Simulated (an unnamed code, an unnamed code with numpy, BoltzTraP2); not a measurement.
## MgO (Periclase): |S| of electrons against n = N_ionised, fitted and tested on a withheld row

The database entry behind the starting cell differs from later determinations by our own check (about 0.1 % long), so it need not match the best structure at ambient conditions.

System: MgO (Periclase), 1 Mg and 1 O in the cell, space group Fm-3m. Cell as run: a = 2.982, b = 2.982, c = 2.982 Å, angles 60.0, 60.0, 60.0°, 2 atoms. From the study “MgO (Periclase): polar coupling, polarons and model mobilities”.

Method: DFT PBEsol, scalar-relativistic, plane waves, PAW (unnamed code). Settings shared by all rows: cutoff 420 eV. The relaxation-time mobilities include in-scattering, computed again from the inputs after a first pass without it. The continuum model cannot tell whether a carrier traps itself on a few atoms, as holes do in many halides and oxides. Two models stand side by side: the polaron model dresses the carrier and counts polar modes alone, while the relaxation-time model keeps the bare mass and adds acoustic and impurity scattering, so their mobilities need not agree. Hellwarth's formula also reads low where kT is well under the phonon energy, by about 3kT/2ħω. These are closed-form models on parabolic, isotropic bands, good for trends.

Parabolic valleys; elastic rates added, polar scattering with in-scattering (Rode's ladder).

Computed values, one withheld:

```
n = N_ionised (cm⁻³)  |S| of electrons (μV/K)
            1.000e15                      908
            1.000e16                        ?
            1.000e17                      517
            1.000e18                      327
            1.000e19                      138
            1.000e20                       41
```

**Question.** Choose a law, fit it, and give the withheld |S| of electrons (n = N_ionised = 1.000e16 cm⁻³).

**Law.** For a non-degenerate semiconductor the Seebeck coefficient moves by (k/e) ln 10 = 198 μV/K for each decade of carriers, a straight line in log10 n. Only rows with |S| over 200 μV/K (a picked bound, near the onset of degeneracy) and past any maximum of |S| are used. In symbols, S = c0 + c1 log10 n, with |S| of electrons in μV/K.

**Fit.** Least squares on 3 rows: the means are 16.6667 for log10 n and 584 for the value; the sums about the means are Sxx = 4.66667 and Sxy = -905. So c1 = Sxy/Sxx = -193.93 and c0 = 584 − c1 × 16.6667 = 3816.14.

```
n = N_ionised (cm⁻³)  log10 n  computed    fit  computed − fit
            1.000e15       15       908  907.2             0.8
            1.000e17       17       517  519.3            -2.3
            1.000e18       18       327  325.4             1.6
```

The slope is -194 μV/K a decade, 98 % of the non-degenerate 198.

**Prediction.** At n = N_ionised = 1.000e16 cm⁻³, log10 n = 16, so the law predicts 713.3 μV/K. The computed value is 711 μV/K, 2.3 below the prediction (0.3 % of it). The row lies between fitted rows, so this is an interpolation.

Measured cost of this study's runs, whether or not they are used above (PBEsol, MgO, 2 atoms), all on 4 threads of Arm Neoverse V2, shared host:

| program | run | k-mesh | cutoff | dense mesh | runs | wall time |
| --- | --- | --- | --- | --- | --- | --- |
| unnamed code | SCF | 8×8×8 | 420 eV | – | 3 | 0.29 to 2.1 s each |
| unnamed code | SCF | 10×10×10 | 420 eV | – | 1 | 0.42 s |
| unnamed code | SCF, dense-mesh levels and bands, from a saved state | 10×10×10 | 420 eV | 24×24×24 | 1 | 1.4 s |
| unnamed code | SCF and states at listed k-points, from a saved state | 10×10×10 | 420 eV | – | 1 | 0.66 s |
| BoltzTraP2 | BoltzTraP2 interpolation and integration | – | – | 24×24×24 | 1 | 6.8 s |
| unnamed code | SCF and states at listed k-points | 8×8×8 | 420 eV | – | 6 | 0.4 to 0.6 s each |
| unnamed code | DFPT phonons | 10×10×10 | 420 eV | – | 1 | 2.8 s |

[Launcher and loader lines and one remark on files are left out of these logs.]

[Logs are printed without paths, hosts, clocks, repeated set-up lines and the standing remarks that a program may print on its own settings, such as how far it seeks lower states.]

[Hosts, paths, dates, database ids (printed as entryN), source tags and the programs' standing remarks are cut or masked in the printed files.]
